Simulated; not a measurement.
# The vacancy V_N in AlN (P6_3mc) at charge +1, part 2 of 2

One charge state (+1) of a vacancy in AlN (P6_3mc), run in a cell of 72 host atoms with 1 N taken out.

Plane-wave PAW DFT, r2SCAN; relaxation and single points of a defect supercell at fixed charge in a uniform background.

So far: Starting point; Geometry, r2SCAN.

## (3) Single point

Level of this step: plane-wave PAW DFT, r2SCAN; single point of a charged defect supercell on the structure relaxed with r2SCAN; PAW set soft_1.

Defect states can disperse in a cell of this size, so the energy is taken again at a 2×2×2 shifted mesh, on the relaxed structure. This run also reports how far each state near the gap is spread.

The sampling is now a 2×2×2 shifted mesh.

File qp1.point/input.yaml:

```yaml
crystal:
  checkpoint: "../qp1.relax.run"
  host: checkpoint
total_charge: 1
basis:
  ecutwfc: 500
  xc_grid: 2
hamiltonian:
  xc: r2scan
  pseudopotentials: { kind: paw, paw: { folder: soft_1 } }
kpoints:
  mp_grid: { grid: [2, 2, 2], shift: [0.5, 0.5, 0.5] }
scf:
  occupations: { method: fermi_dirac, width: 0.01 }
  max_iter: 100
output:
  forces: true
  eigenvalues: true
  charged_corrections:
    epsilon: [4.49, 4.49, 4.72]
    static_epsilon: [8.15, 8.15, 9.65]
    defect_position: [0.555556, 0.444444, 0.440398]
  eigenstates: { localisation: true }
  populations: true
  band_densities: [{ bands: [v1, v1] }, { bands: [c1, c1] }]
  write_density: true
  write_potential: true
  volumetric_format: npy
checkpoint:
  read: "../qp1.relax.run"
  write: "../qp1.point.run"
  compress: false
  write_wavefunctions: false
  write_every: 100000
```

Command:

```
$ dft run input.yaml --threads 4 --pin off --max-ram 7536MiB --backend cpu --events-out ev --progress --plain --runs-dir out
```

Numbers of over 12 decimals in the logs are rounded to 6 here.

The log of the run:

```text
[...]
crystal.checkpoint: the structure is that of <dir>, a `relax` run, at its step 5: its result, under r2scan at a charge of 1 e; 71 atoms read, 0 with a starting moment; crystal.structure_sha256 for this input is
[...]
Crystal: 71 atoms, lattice volume = 715.709 Å³
Basis set: ecut = 500 eV, 18143 PW (Γ), exchange–correlation on 144×144×144 points (8 copies of the dense FFT grid, shifted against one another)
Bands: 212, of which v1, the nominal top of the filled ones, is band 141 counted from 1 (140 counted from 0)
Symmetry: 1 space group operations
[...]
k-points: 4 of 8 (time reversal used)
[...]
SCF iter   6: F=-33044.395153 eV  HF=-33044.395153 eV  |F-HF|=3.90e-9  |Δ(HF+E_count)|=   8.81e-8  Δρ=3.36e-6  dr2=6.89e-8  dr2_τ=6.16e-9  ethr=3.55e-11  ⟨swp⟩=11.8  Hψ=5686  notcnv=0
SCF 1 converged in 6 iterations: F = -33044.395153 eV  dr2 = 6.89e-8
[...]
SCF converged after 6 iterations
Free energy (F): -33044.395153 eV
[...]
Internal energy: -33044.395153 eV  (E = F + TS)
E sigma→0 (E₀):  -33044.395153 eV
Fermi energy:    9.649150 eV
[...]
--- Forces (eV/Å), atoms counted from 1 ---
  atom   1  Al     0.03520075    -0.00685872    -0.06720399
  atom   2  Al    -0.05292286     0.04315905    -0.01261777
  [... 23 atoms left out ...]
  atom  26  Al     0.02894279    -0.00924880     0.03379595
  [... 1 atom left out ...]
  atom  28  N     -0.03642342     0.01755988     0.00507918
  [... 3 atoms left out ...]
  atom  32  N     -0.03532186     0.01514171     0.02544926
  atom  33  Al     0.03555453    -0.01951336    -0.01689912
  atom  34  Al    -0.02808581     0.01425214    -0.01960492
  atom  35  N     -0.03861857     0.02540970     0.03414253
  [... 3 atoms left out ...]
  atom  39  N     -0.03357878     0.01776556     0.01135878
  [... 17 atoms left out ...]
  atom  57  Al     0.02373680    -0.02251105     0.03045692
  [... 1 atom left out ...]
  atom  59  N     -0.03349336     0.01884010    -0.00241040
  [... 3 atoms left out ...]
  atom  63  N     -0.03220728     0.02276234     0.02237964
  [... 8 atoms left out ...]
  max |Σ_I F_I| component: 1.86e-1 eV/Å
[...]
F Makov-Payne    = n/a  (the rows are of the electrons' constant alone; dft place-levels tells what screens the charge)
[...]
--- Band table (eV) ---
[...]
[... further k-points left out ...]
--- Löwdin populations: 71 sites ---
  site symbol       q [e]
     0     Al      1.8362
     1     Al      1.8382
  [... 23 atoms left out ...]
    25     Al      2.0235
  [... 1 atom left out ...]
    27      N      6.0709
  [... 3 atoms left out ...]
    31      N      6.0685
    32     Al      2.0023
    33     Al      2.0255
    34      N      6.0717
  [... 3 atoms left out ...]
    38      N      6.0687
  [... 17 atoms left out ...]
    56     Al      2.0234
  [... 1 atom left out ...]
    58      N      6.0710
  [... 3 atoms left out ...]
    62      N      6.0685
  [... 8 atoms left out ...]
  spilling = 0.008505 (of n_electrons = 282.000000)
--- Band densities, each state counted as filled ---
  window                                       electrons  max residual (eV)  cut levels
  bands: [v1, v1]                               2.000000             3.3e-9           0
  bands: [c1, c1]                               2.000000             1.5e-4           0
```

Run time: 70 s. Hardware: 4 threads of Arm Neoverse V1, shared host; peak memory 3.7 GiB; 4.4 min of CPU time.

Under r2SCAN at a 2×2×2 shifted mesh the largest force component on this structure is 0.08 eV/Å.

States next to the filling edge at the first k-point, on the run's own zero (eigenstates.tsv). The participation number counts the atoms that a state is spread over, of 71; bands count from 0.

| spin | band | energy (eV) | occupation | participation | largest share on | share |
| --- | --- | --- | --- | --- | --- | --- |
| both | 135 | 6.713 | 2.00 | 37.9 | N62 | 0.06 |
| both | 136 | 6.832 | 2.00 | 41.6 | N38 | 0.06 |
| both | 137 | 6.900 | 2.00 | 37.8 | N23 | 0.05 |
| both | 138 | 6.968 | 2.00 | 36.9 | N23 | 0.05 |
| both | 139 | 7.061 | 2.00 | 39.0 | N54 | 0.05 |
| both | 140 | 7.575 | 2.00 | 14.5 | Al34 | 0.12 |
| both | 141 | 11.723 | 0.00 | 10.3 | Al57 | 0.19 |
| both | 142 | 11.941 | 0.00 | 12.2 | Al33 | 0.20 |
| both | 143 | 11.955 | 0.00 | 11.2 | Al34 | 0.18 |
| both | 144 | 13.459 | 0.00 | 68.3 | Al2 | 0.02 |
| both | 145 | 13.503 | 0.00 | 68.1 | Al30 | 0.02 |

Under r2SCAN at the first k-point of a 2×2×2 shifted mesh, the highest filled state is spread over 14 of 71 atoms, and the lowest empty one, 4.15 eV above it, is spread over 10 of 71 atoms.

Valence electrons by atom (Löwdin), nearest atoms first, with the excess over far atoms of the same element, which can also hold differences between inequivalent host sites (the log counts sites from 0):

| atom | distance from the centre (Å) | electrons | excess |
| --- | --- | --- | --- |
| Al26 | 1.87 | 2.024 | 0.185 |
| Al34 | 1.87 | 2.025 | 0.187 |
| Al57 | 1.89 | 2.023 | 0.185 |
| Al33 | 1.92 | 2.002 | 0.164 |
| N35 | 3.00 | 6.072 | -0.008 |
| N28 | 3.00 | 6.071 | -0.008 |
| N32 | 3.00 | 6.069 | -0.011 |
| N39 | 3.00 | 6.069 | -0.011 |

Smooth density of the highest filled band in the ac plane at fractional y = 0.444, through the centre, with atoms of Al and N within 0.45 Å of it.

Values in Å⁻³, 13 rows by 16 columns, each cell a mean:
```
0.00 0.00 0.00 0.01 0.01 0.00 0.00 0.00 0.00 0.00 0.00 0.00 0.00 0.01 0.01 0.00
0.00 0.00 0.00 0.01 0.00 0.00 0.00 0.00 0.00 0.00 0.00 0.00 0.00 0.00 0.01 0.00
0.00 0.00 0.00 0.00 0.00 0.00 0.00 0.00 0.00 0.00 0.00 0.00 0.00 0.00 0.00 0.00
0.00 0.00 0.00 0.00 0.00 0.00 0.00 0.00 0.00 0.00 0.00 0.00 0.00 0.00 0.00 0.00
0.00 0.00 0.00 0.00 0.00 0.00 0.00 0.00 0.00 0.00 0.00 0.00 0.00 0.00 0.00 0.00
0.00 0.00 0.00 0.00 0.00 0.00 0.00 0.02 0.03 0.03 0.02 0.00 0.00 0.00 0.00 0.00
0.00 0.00 0.01 0.01 0.02 0.00 0.02 0.07 0.10 0.10 0.08 0.03 0.00 0.02 0.01 0.02
0.01 0.00 0.02 0.03 0.03 0.00 0.02 0.07 0.12 0.12 0.08 0.03 0.00 0.03 0.02 0.02
0.00 0.00 0.00 0.00 0.00 0.00 0.00 0.03 0.07 0.07 0.03 0.01 0.00 0.00 0.00 0.00
0.00 0.00 0.00 0.00 0.00 0.00 0.00 0.00 0.00 0.01 0.00 0.00 0.00 0.00 0.00 0.00
0.00 0.00 0.00 0.00 0.00 0.00 0.00 0.00 0.00 0.00 0.00 0.00 0.00 0.00 0.00 0.00
0.00 0.00 0.00 0.00 0.00 0.00 0.00 0.00 0.00 0.00 0.00 0.00 0.00 0.00 0.00 0.00
0.00 0.00 0.00 0.00 0.00 0.00 0.00 0.00 0.00 0.00 0.00 0.00 0.00 0.00 0.00 0.00
```
Columns run along a (9.2 Å), rows up along c (9.8 Å). Atoms in or near the plane, at fractional coordinates: Al at (0.22, 0.25), N at (0.22, 0.44), Al at (0.22, 0.75), N at (0.22, 0.94), Al at (0.56, 0.24), Al at (0.56, 0.75), N at (0.56, 0.94), Al at (0.89, 0.25), N at (0.89, 0.44), Al at (0.89, 0.75), N at (0.89, 0.94).

Smooth density of the lowest empty band in the ac plane at fractional y = 0.444, through the centre, with atoms of Al and N within 0.45 Å of it.

Ten steps, logarithmic in the rise over the least value, from '0' (0.000 Å⁻³) to '9' (0.071 Å⁻³), each cell a mean:
```
00001233000000000000013420
00000233100000000000013310
00000221000000000000002320
00000000000000000000100110
00000001111000000001210000
00000001221110000111220000
00000001122210000122210000
00000000012111221121100000
00000000012334444322100000
11110000245666666665310000
33321011368887678887511002
44443344379998678998535424
55556688479997568998569766
55567799468997468997469776
44444466268887678987446544
33332122257888788876412112
22211000245777777764310001
00000000123454345532100000
00000000012221112221100000
00000011112221112221111100
00000112211111111001221100
00000011221000000011221100
00000000111000000011110000
00000110000000000000001211
```
Columns run along a (9.2 Å), rows up along c (9.8 Å). Atoms in or near the plane, at fractional coordinates: Al at (0.22, 0.25), N at (0.22, 0.44), Al at (0.22, 0.75), N at (0.22, 0.94), Al at (0.56, 0.24), Al at (0.56, 0.75), N at (0.56, 0.94), Al at (0.89, 0.25), N at (0.89, 0.44), Al at (0.89, 0.75), N at (0.89, 0.94).

Electrostatic potential energy in the ac plane at fractional y = 0.444, through the centre, with atoms of Al and N within 0.45 Å of it. With pseudopotentials it is smooth inside the atoms' cores, unlike the true potential.

Values in eV, 13 rows by 16 columns, each cell a mean:
```
  4   4  -3 -29 -19   5   3   4 -25 -27   1   3   5 -15 -30  -8
 10  10   6 -10  -2  10  10   9  -5  -8   8  10  10   1 -11   4
  8   9  -1   2  -2   4  10   2   0   1   0   9   6  -2   2  -2
  7   8  -2   5   0   3   9   1   2   3  -1   8   5  -2   6  -3
 10  10   7   2   4   9  10   9   3   3   8  10   9   5   2   6
  6   5   9  10  10   7   5   7  10  10   8   5   6  10  11  10
  1   0   2 -15  -7   3  -2   4  10  11   6  -1   2  -4 -16   0
  8   8   0 -25 -16   7   7   9  11  11   9   7   8 -11 -26  -4
  9  10   4  -2   0   8  10   7   0  -1   5  10   9   1  -3   3
  7   8  -3   9   2   2   9  -1   4   6  -2   8   4  -1  10  -3
  8   9   1  -2  -2   6   9   4  -2  -2   2   9   7  -1  -1   0
  9   9  10   9   9   9   9   9   8   8   9   9   9   9   9   9
  2   1   7   5   7   5   0   5   5   5   7   0   3   7   4   8
```
Columns run along a (9.2 Å; values clipped at the 3rd and 97th percentile), rows up along c (9.8 Å). Atoms in or near the plane, at fractional coordinates: Al at (0.22, 0.25), N at (0.22, 0.44), Al at (0.22, 0.75), N at (0.22, 0.94), Al at (0.56, 0.24), Al at (0.56, 0.75), N at (0.56, 0.94), Al at (0.89, 0.25), N at (0.89, 0.44), Al at (0.89, 0.75), N at (0.89, 0.94).

## (4) What came out

```json
{
  "charge": "+1",
  "total moment": "none, the run has no spin polarisation",
  "energy gained in the first finished relaxation of this state as set up": "1.83 eV, from the randomly displaced start",
  "largest displacement from the ideal sites": "0.05 Å",
  "atoms nearest to the centre": "Al 1.87, Al 1.87, Al 1.89, Al 1.92, N 3.00, N 3.00, N 3.00, N 3.00, N 3.00, N 3.01, N 3.04, N 3.04, N 3.05, N 3.05 Å",
  "correction by place-levels, image charge and alignment (r2SCAN)": "0.15 eV",
  "highest filled state at the first k-point": "spread over 14 of 71 atoms",
  "lowest empty state at the first k-point": "4.15 eV above it, spread over 10 of 71 atoms"
}
```

At charge +1 the cell relaxes by 1.83 eV from its start (a figure that depends in part on that start) in its first finished relaxation; after the last one (r2SCAN) atoms stand up to 0.05 Å from the ideal sites; at the first k-point the highest filled state is spread over 14 of 71 atoms and the lowest empty one lies 4.15 eV above it. place-levels (r2SCAN) holds charge +1 at 0 μB, and puts (+2/+1) at 0.10 eV and (+1/0) at 3.66 eV above the valence top, with a gap of 5.30 eV. The energy fell by 1.830 eV from the randomly displaced start; against the sites as typed, Al33 ends farthest off, by 0.05 Å, once the mean shift is taken out. Against a neutral run at the same places, place-levels reads the difference in charge as narrow (1.34 Å where it is widest against the cell, wide from 1.38 Å); the carrier so read can be that of either run. Limits: r2SCAN makes the gap too small and tends to spread out bound carriers.

[Logs are printed without paths, hosts, clocks, repeated set-up lines and the standing remarks that a program may print on its own settings, such as how far it seeks lower states.]

[Hosts, paths, dates, database ids (printed as entryN), source tags and the programs' standing remarks are cut or masked in the printed files.]

[A defect's name tells the site on which it was built; relaxed atoms can leave that site.]

[For some hosts the program warned that the k-mesh of the response run may be too coarse for force constants and the static dielectric constant; such warnings are not shown here.]
